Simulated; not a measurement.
# V_Ca-P_O in CaO (Fm-3m), charge −2, part 2 of 2

How does the lattice of CaO (Fm-3m) respond to V_Ca-P_O at charge −2, and which states lie at the filling edge? The model is a cell of 32 host atoms with 1 site emptied and P put on another atom's site.

Plane-wave PAW DFT, PBEsol; relaxation and single points of a defect supercell at fixed charge in a uniform background.

So far: Starting point; Relaxation, PBEsol.

## Step 3: Levels and charges at this geometry

Level of this step: plane-wave PAW DFT, PBEsol; single point of a charged defect supercell on the structure relaxed with PBEsol.

This run also reports how far each state near the gap is spread, and the spin density at the nuclei.

The input, qm2_M1.point/input.yaml:

```yaml
crystal:
  checkpoint: "../qm2_M1.relax.run"
  host: checkpoint
total_charge: -2
basis:
  ecutwfc: 420
  xc_grid: 2
hamiltonian:
  xc: pbesol
kpoints:
  mp_grid: { grid: [1, 1, 1], shift: [0.25, 0.25, 0.25] }
magnetization:
  spin_polarized: true
  initial_magnetization: 1
  spin_locking: { lock_magnetization: hard }
scf:
  occupations: { method: fermi_dirac, width: 0.01 }
  max_iter: 60
output:
  forces: true
  eigenvalues: true
  charged_corrections:
    epsilon: 3.86
    static_epsilon: 15.74
    defect_position: [0.125, 0.375, 0.25]
  eigenstates: { localisation: true }
  populations: true
  efg: {}
  band_densities: [{ bands: [v1, v1] }, { bands: [c1, c1] }]
  write_density: true
  write_potential: true
  volumetric_format: npy
  elf: true
checkpoint:
  read: "../qm2_M1.relax.run"
  write: "../qm2_M1.point.run"
  compress: false
  write_wavefunctions: false
  write_every: 100000
```

On the command line:

```
dft run input.yaml --threads 2 --pin off --max-ram 3768MiB --backend cpu --events-out ev --progress --plain --runs-dir out
```

Numbers of over 12 decimals in the logs are rounded to 6 here.

Log:

```text
[...]
Warning: at least one further symmetry operation maps every atom of the structure, as the run holds it, onto an atom to within 2.20e-5 (fractional), and is not used: no operation is sought that the atoms, as the run holds them, miss by more than 2.00e-5, [...]
crystal.checkpoint: the structure is that of <dir>, a `relax` run, at its step 5: its result, under pbesol at a charge of -2 e; 31 atoms read, 0 with a starting moment; crystal.structure_sha256 for this input is
[...]
Crystal: 31 atoms, lattice volume = 433.344 Å³
Basis set: ecut = 420 eV, 8391 PW (Γ), exchange–correlation on 120×120×120 points (8 copies of the dense FFT grid, shifted against one another)
Bands: 155, of which v1, the nominal top of the filled ones, is band 124 counted from 1 (123 counted from 0)
Symmetry: 1 space group operations
[...]
k-points: 1
[...]
Stability of the state it starts from, as read at its close in the collinear treatment: not read negative (Ritz values of 1 − χ₀K, real part plus size of imaginary part, from 1.1 to 1.5, by its mixing steps under no symmetry); [...]
Starting moments: Σ|m| = 1 μB on 31 of 31 sites; this step starts from the density that it was given
[...]
iter 1 solved again at ethr=1.00e-12 eV; its pass at ethr=3.10e-3 eV (dr2=2.04e-9 eV) is discarded
[...]
SCF iter   2: F=-36088.664535 eV  HF=-36088.664535 eV  |F-HF|=1.00e-9  |Δ(HF+E_count)|=  5.89e-10  Δρ=3.04e-7 (↑2.98e-7 ↓3.04e-7)  dr2=1.12e-9  dr2_m=3.13e-11  M=1.000 μB ∫|m|=1.100 μB  ethr=1.00e-12  ⟨swp⟩=6.0  Hψ=1148  notcnv=0
SCF 1 converged in 2 iterations: F = -36088.664535 eV  dr2 = 1.12e-9
[...]
SCF converged after 2 iterations
Magnetization: 1.0000 μB (124.0000 up, 123.0000 down)
Absolute magnetization: 1.1058 μB (∫|ρ↑−ρ↓|, with the PAW one-centre terms)
[...]
Per-site moments (μB) at R_I (Å): [(0.000539714, 0.913251), (-0.000535242, 0.960771), (0.000538935, 0.913261), [... 28 left out ...]
Free energy (F): -36088.664535 eV
[...]
Internal energy: -36088.664535 eV  (E = F + TS)
E sigma→0 (E₀):  -36088.664535 eV
Fermi energy:    8.991114 (↑ 10.505258, ↓ 8.991114) eV
[...]
--- Forces (eV/Å), atoms counted from 1 ---
  atom   1  Ca     0.00894871     0.00028977    -0.00084277
  atom   2  Ca     0.00008015     0.00037154    -0.00097059
  atom   3  Ca    -0.00902752     0.00007080    -0.00033214
  [... 2 atoms left out ...]
  atom   6  Ca    -0.00034783    -0.00910155    -0.00103352
  [... 4 atoms left out ...]
  atom  11  Ca    -0.00060801    -0.00044439    -0.00116319
  [... 1 atom left out ...]
  atom  13  Ca    -0.00047711     0.00865825    -0.00049020
  [... 3 atoms left out ...]
  atom  17  P      0.00001686     0.00003360    -0.00105685
  atom  18  O      0.00030569    -0.00121421     0.00288936
  [... 2 atoms left out ...]
  atom  21  O     -0.00099217     0.00028518     0.00274297
  [... 1 atom left out ...]
  atom  23  O      0.00145086    -0.00032386     0.00253031
  [... 2 atoms left out ...]
  atom  26  O      0.00021822     0.00135968     0.00342985
  [... 5 atoms left out ...]
  max |Σ_I F_I| component: 2.91e-5 eV/Å
--- PAW observables at the nuclei: V_zz in 10²¹ V/m², potentials from the cell's mean, atoms counted from 1 ---
  atom   1  Ca V_zz =    -4.394564   η = 0.3602   by run symmetry: allowed
            electrostatic potential = -2217.237232 V   contact ρ = 41140.138345 e/Å³   contact ρ_s (e/Å³): all electrons -0.046573, valence -0.045175
  [... 2 lines on atoms farther from the defect left out ...]
  atom   3  Ca V_zz =    -4.394213   η = 0.3608   by run symmetry: allowed
[...]
atom   6  Ca V_zz =    -4.393781   η = 0.3607   by run symmetry: allowed
[...]
atom  11  Ca V_zz =    -1.014992   η = 0.5583   by run symmetry: allowed
[...]
atom  13  Ca V_zz =    -4.395087   η = 0.3606   by run symmetry: allowed
[...]
atom  17  P  V_zz =   +18.593873   η = 0.0000   by run symmetry: allowed
[...]
atom  18  O  V_zz =    -1.451078   η = 0.3440   by run symmetry: allowed
[...]
atom  21  O  V_zz =    -1.451166   η = 0.3433   by run symmetry: allowed
[...]
atom  23  O  V_zz =    -1.450866   η = 0.3434   by run symmetry: allowed
[...]
atom  26  O  V_zz =    -1.450760   η = 0.3442   by run symmetry: allowed
[...]
--- Charged-cell corrections in eV (Makov–Payne, q = -2.000 e, ε = 3.860 of the electrons, 15.740 with the ions) ---
[...]
E_corr1          = +2.847847  (monopole, q²α_M/2εL)
  F Makov-Payne    = n/a  (the rows are of the electrons' constant alone; dft place-levels tells what screens the charge)
[...]
--- Band table (eV) ---
[...]
--- Löwdin populations: 31 sites ---
  site symbol       q [e]    m [muB]
     0     Ca      8.3821    -0.0008
     1     Ca      8.3622    -0.0002
     2     Ca      8.3821    -0.0008
  [... 2 atoms left out ...]
     5     Ca      8.3821    -0.0008
  [... 4 atoms left out ...]
    10     Ca      8.3622    -0.0002
  [... 1 atom left out ...]
    12     Ca      8.3821    -0.0008
  [... 3 atoms left out ...]
    16      P      6.3198     0.7209
    17      O      7.3100     0.0480
  [... 2 atoms left out ...]
    20      O      7.3100     0.0480
  [... 1 atom left out ...]
    22      O      7.3100     0.0480
  [... 2 atoms left out ...]
    25      O      7.3100     0.0480
  [... 5 atoms left out ...]
  spilling = 0.021814 (of n_electrons = 247.000000)
--- Band densities, each state counted as filled ---
  window                                       electrons  max residual (eV)  cut levels
  bands: [v1, v1]                    1.000000 + 1.000000             8.7e-6           0
  bands: [c1, c1]                    1.000000 + 1.000000             3.7e-6           0
```

Elapsed: 31 s, on 2 threads of Arm Neoverse N1, shared host; peak memory 0.95 GiB; 59 s of CPU time.

States next to the filling edge at the first k-point, on the run's own zero (eigenstates.tsv). The participation number counts the atoms that a state is spread over, of 31; bands count from 0.

```
spin  band  energy (eV)  occupation  participation  largest share on  share
down   117        6.694        1.00           12.2               O16   0.12
down   118        6.707        1.00           10.0               O21   0.13
down   119        6.922        1.00            7.8               O27   0.29
down   120        7.574        1.00            5.5               O18   0.21
down   121        8.661        1.00            2.8               P17   0.58
down   122        8.661        1.00            2.8               P17   0.58
down   123        9.314        0.00            3.2               P17   0.54
down   124       12.511        0.00           24.0               Ca5   0.07
down   125       12.615        0.00           22.1              Ca12   0.12
down   126       12.615        0.00           22.1              Ca12   0.12
down   127       12.617        0.00           21.9               P17   0.08
  up   118        6.681        1.00           10.2               O21   0.13
  up   119        6.793        1.00            8.4               O27   0.29
  up   120        7.463        1.00            5.7               O18   0.21
  up   121        8.463        1.00            2.8               P17   0.58
  up   122        8.463        1.00            2.8               P17   0.58
  up   123        8.504        1.00            3.8               P17   0.49
  up   124       12.507        0.00           23.9               Ca5   0.07
  up   125       12.542        0.00           18.7              Ca12   0.15
  up   126       12.542        0.00           18.7              Ca12   0.15
  up   127       12.595        0.00           21.1               P17   0.09
  up   128       12.658        0.00           26.5               Ca7   0.06
```

Under PBEsol at one point at (¼, ¼, ¼), the highest filled state is spin down, spread over 3 of 31 atoms, and the lowest empty one, 0.65 eV above it, is spin down, spread over 3 of 31 atoms.

Valence electrons by atom (Löwdin), nearest atoms first, with the excess over far atoms of the same element, which can also hold differences between inequivalent host sites (the log counts sites from 0):

```
atom  distance from the centre (Å)  electrons  excess
 P17                          0.74      6.320       -
 Ca6                          2.81      8.382   0.028
 O26                          2.82      7.310  -0.014
 Ca3                          2.82      8.382   0.028
 Ca1                          2.83      8.382   0.028
 O23                          2.83      7.310  -0.014
 O21                          2.83      7.310  -0.014
Ca13                          2.83      8.382   0.028
```

The largest moments in the atoms' spheres: P17 0.38, O26 0.05, O23 0.05, O18 0.05, O21 0.05, Ca12 0.02 μB.

Contact couplings A = (2/3) μ0 ge μB gN μN ρs / (2S h), for each element's most abundant magnetic isotope:

```
atom  isotope  distance from the centre (Å)  contact spin density (e/Å³)  A (MHz)
 P17      31P                          0.74                        0.847    227.3
Ca12     43Ca                          3.57                        0.434    -19.4
 O26      17O                          2.82                       0.0894     -8.0
 O23      17O                          2.83                       0.0894     -8.0
 O18      17O                          2.84                       0.0894     -8.0
 O21      17O                          2.83                       0.0894     -8.0
 Ca1     43Ca                          2.83                      -0.0466      2.1
 Ca3     43Ca                          2.82                      -0.0466      2.1
 Ca6     43Ca                          2.81                      -0.0466      2.1
Ca13     43Ca                          2.83                      -0.0466      2.1
```

Spin density in the ab plane at fractional z = 0.250, through the centre, with atoms of Ca and P and O within 0.45 Å of it.

Ten even steps from '_' (0.00 e/Å³) to '@' (0.21 e/Å³), each cell a mean:
```
________________________________..____________
______________________________....____________
______________________________________________
______________________________________________
________________________....__________________
______________________..______________________
______________________________________________
______________________________________________
______________________________________________
______________________________________________
______________________________________________
____......____________________________________
__::====--..__________________________________
..++%%%%++::__________________________________
..++@@@@++..__________________________________
__..++**--..______________________________....
--__..::..____________________________..::--++
**..__________________________________..--**%%
++..__________________________________..--**##
::..__________________________________..--====
..______________________________________..::::
__________________________________________..__
______________________________________________
```
Columns run along a (8.3 Å), rows up along b (8.3 Å). Atoms in or near the plane, at fractional coordinates: Ca at (0.00, 0.74), Ca at (0.49, 0.25), Ca at (0.75, 0.00), P at (0.05, 0.30), O at (0.25, 0.99), O at (0.52, 0.77), O at (0.74, 0.50).

ELF in the ab plane at fractional z = 0.250, through the centre, with atoms of Ca and P and O within 0.45 Å of it. It is the smooth field of the valence electrons, not physical close to the nuclei.

Ten even steps from '0' (0.01) to '9' (0.89), each cell a mean:
```
00488669720000289996100
00268897300232268962000
12136873103676324310000
77412430027888620000014
99720100168758841000059
89820000379668740000389
99500001479898510000499
96100001468874101331389
41000000245531025774135
00000000011100268897300
00100000000001588688510
34443100000003796588311
88876300000002688885125
99887510000111378851159
84478510003674125411489
20289610038998201003799
00599510279898300015896
47997200399897100014786
89973100279972000001467
88631232135520000122147
64213687410000004786214
21137889730000048998301
00269758841000179898300
```
Columns run along a (8.3 Å), rows up along b (8.3 Å). Atoms in or near the plane, at fractional coordinates: Ca at (0.00, 0.74), Ca at (0.49, 0.25), Ca at (0.75, 0.00), P at (0.05, 0.30), O at (0.25, 0.99), O at (0.52, 0.77), O at (0.74, 0.50).

Valence density in the ab plane at fractional z = 0.250, through the centre, with atoms of Ca and P and O within 0.45 Å of it. It is the smooth field of the valence electrons, not physical close to the nuclei.

Ten even steps from '0' (0.0 e/Å³) to '9' (6.5 e/Å³), each cell a mean:
```
00004982000000027851000
00002420000000013310000
00000100000000000000000
11100000000242100000000
65200000002695100000013
96200000003893000000027
84100000002431000000037
31000000000100000000024
00000000000000000000000
00000000000000001321000
00000000000000015851000
00000000000000038941000
00000000000000024410000
00000000000000001000000
10000000000110000000000
00000000002552000000001
00000000026972000000000
01100000037951000000000
00000000024420000000000
00000000001000000000000
00000010000000000121000
00000242000000003662000
00002794100000026973000
```
Columns run along a (8.3 Å), rows up along b (8.3 Å). Atoms in or near the plane, at fractional coordinates: Ca at (0.00, 0.74), Ca at (0.49, 0.25), Ca at (0.75, 0.00), P at (0.05, 0.30), O at (0.25, 0.99), O at (0.52, 0.77), O at (0.74, 0.50).

From the caveats of place-levels on the PBEsol run of this state at one point at (¼, ¼, ¼), each cut to its opening words:

- charge −2 (1 μB): how wide its charge is, is not read beside other atoms or cores, and a band state would take no correction
- charge −2 (1 μB): its alignment with the host at atomic sites is doubtful: the mean over the far sites moves by -0.1646 eV from their farther parts to their nearer, more than [...]
- charge −2 (1 μB): the far atoms show a dipole or second moment of the defect's charge, for which the correction takes or leaves out 3.248 eV: further moments aren't read, and [...]
- charge −2 (1 μB): flagged: stability check not made

## Step 4: Summary of results

| Property | Result |
| --- | --- |
| charge | −2 |
| total moment | 1.00 μB, locked in the input |
| energy gained in the first finished relaxation of this state as set up | 2.72 eV, from the randomly displaced start |
| largest displacement from the ideal sites | 0.46 Å |
| atoms nearest to the centre | P 0.74, Ca 2.81, O 2.82, Ca 2.82, Ca 2.83, O 2.83, O 2.83, Ca 2.83, O 2.84 Å |
| highest filled state at the first k-point | spin down, spread over 3 of 31 atoms |
| lowest empty state at the first k-point | 0.65 eV above it, spin down, spread over 3 of 31 atoms |
| largest moment in an atom's sphere | 0.38 μB on P17 |
| largest contact hyperfine coupling | 227 MHz (31P, P17) |

In words: At charge −2 the cell relaxes by 2.72 eV from its start (a figure that depends in part on that start) in its first finished relaxation; after the last one (PBEsol) atoms stand up to 0.46 Å from the ideal sites; at the first k-point the highest filled state is spread over 3 of 31 atoms and the lowest empty one lies 0.65 eV above it. place-levels (PBEsol) holds charge −2 at 1 μB, and puts (−1/−2) at 1.71 eV (no change of the lowest state) and (−2/−3) at 2.54 eV (no change of the lowest state) above the valence top, with a gap of 3.54 eV. The energy fell by 2.722 eV from the randomly displaced start; against the sites as typed, P17 ends farthest off, by 0.46 Å, once the mean shift is taken out. What this leaves open: one k-point off the zone centre stands for the whole zone; the images are only 8.3 Å apart; PBEsol makes the gap too small and tends to spread out bound carriers.

[Logs are printed without paths, hosts, clocks, repeated set-up lines and the standing remarks that a program may print on its own settings, such as how far it seeks lower states.]

[Hosts, paths, dates, database ids (printed as entryN), source tags and the programs' standing remarks are cut or masked in the printed files.]

[A defect's name tells the site on which it was built; relaxed atoms can leave that site.]

[For some hosts the program warned that the k-mesh of the response run may be too coarse for force constants and the static dielectric constant; such warnings are not shown here.]
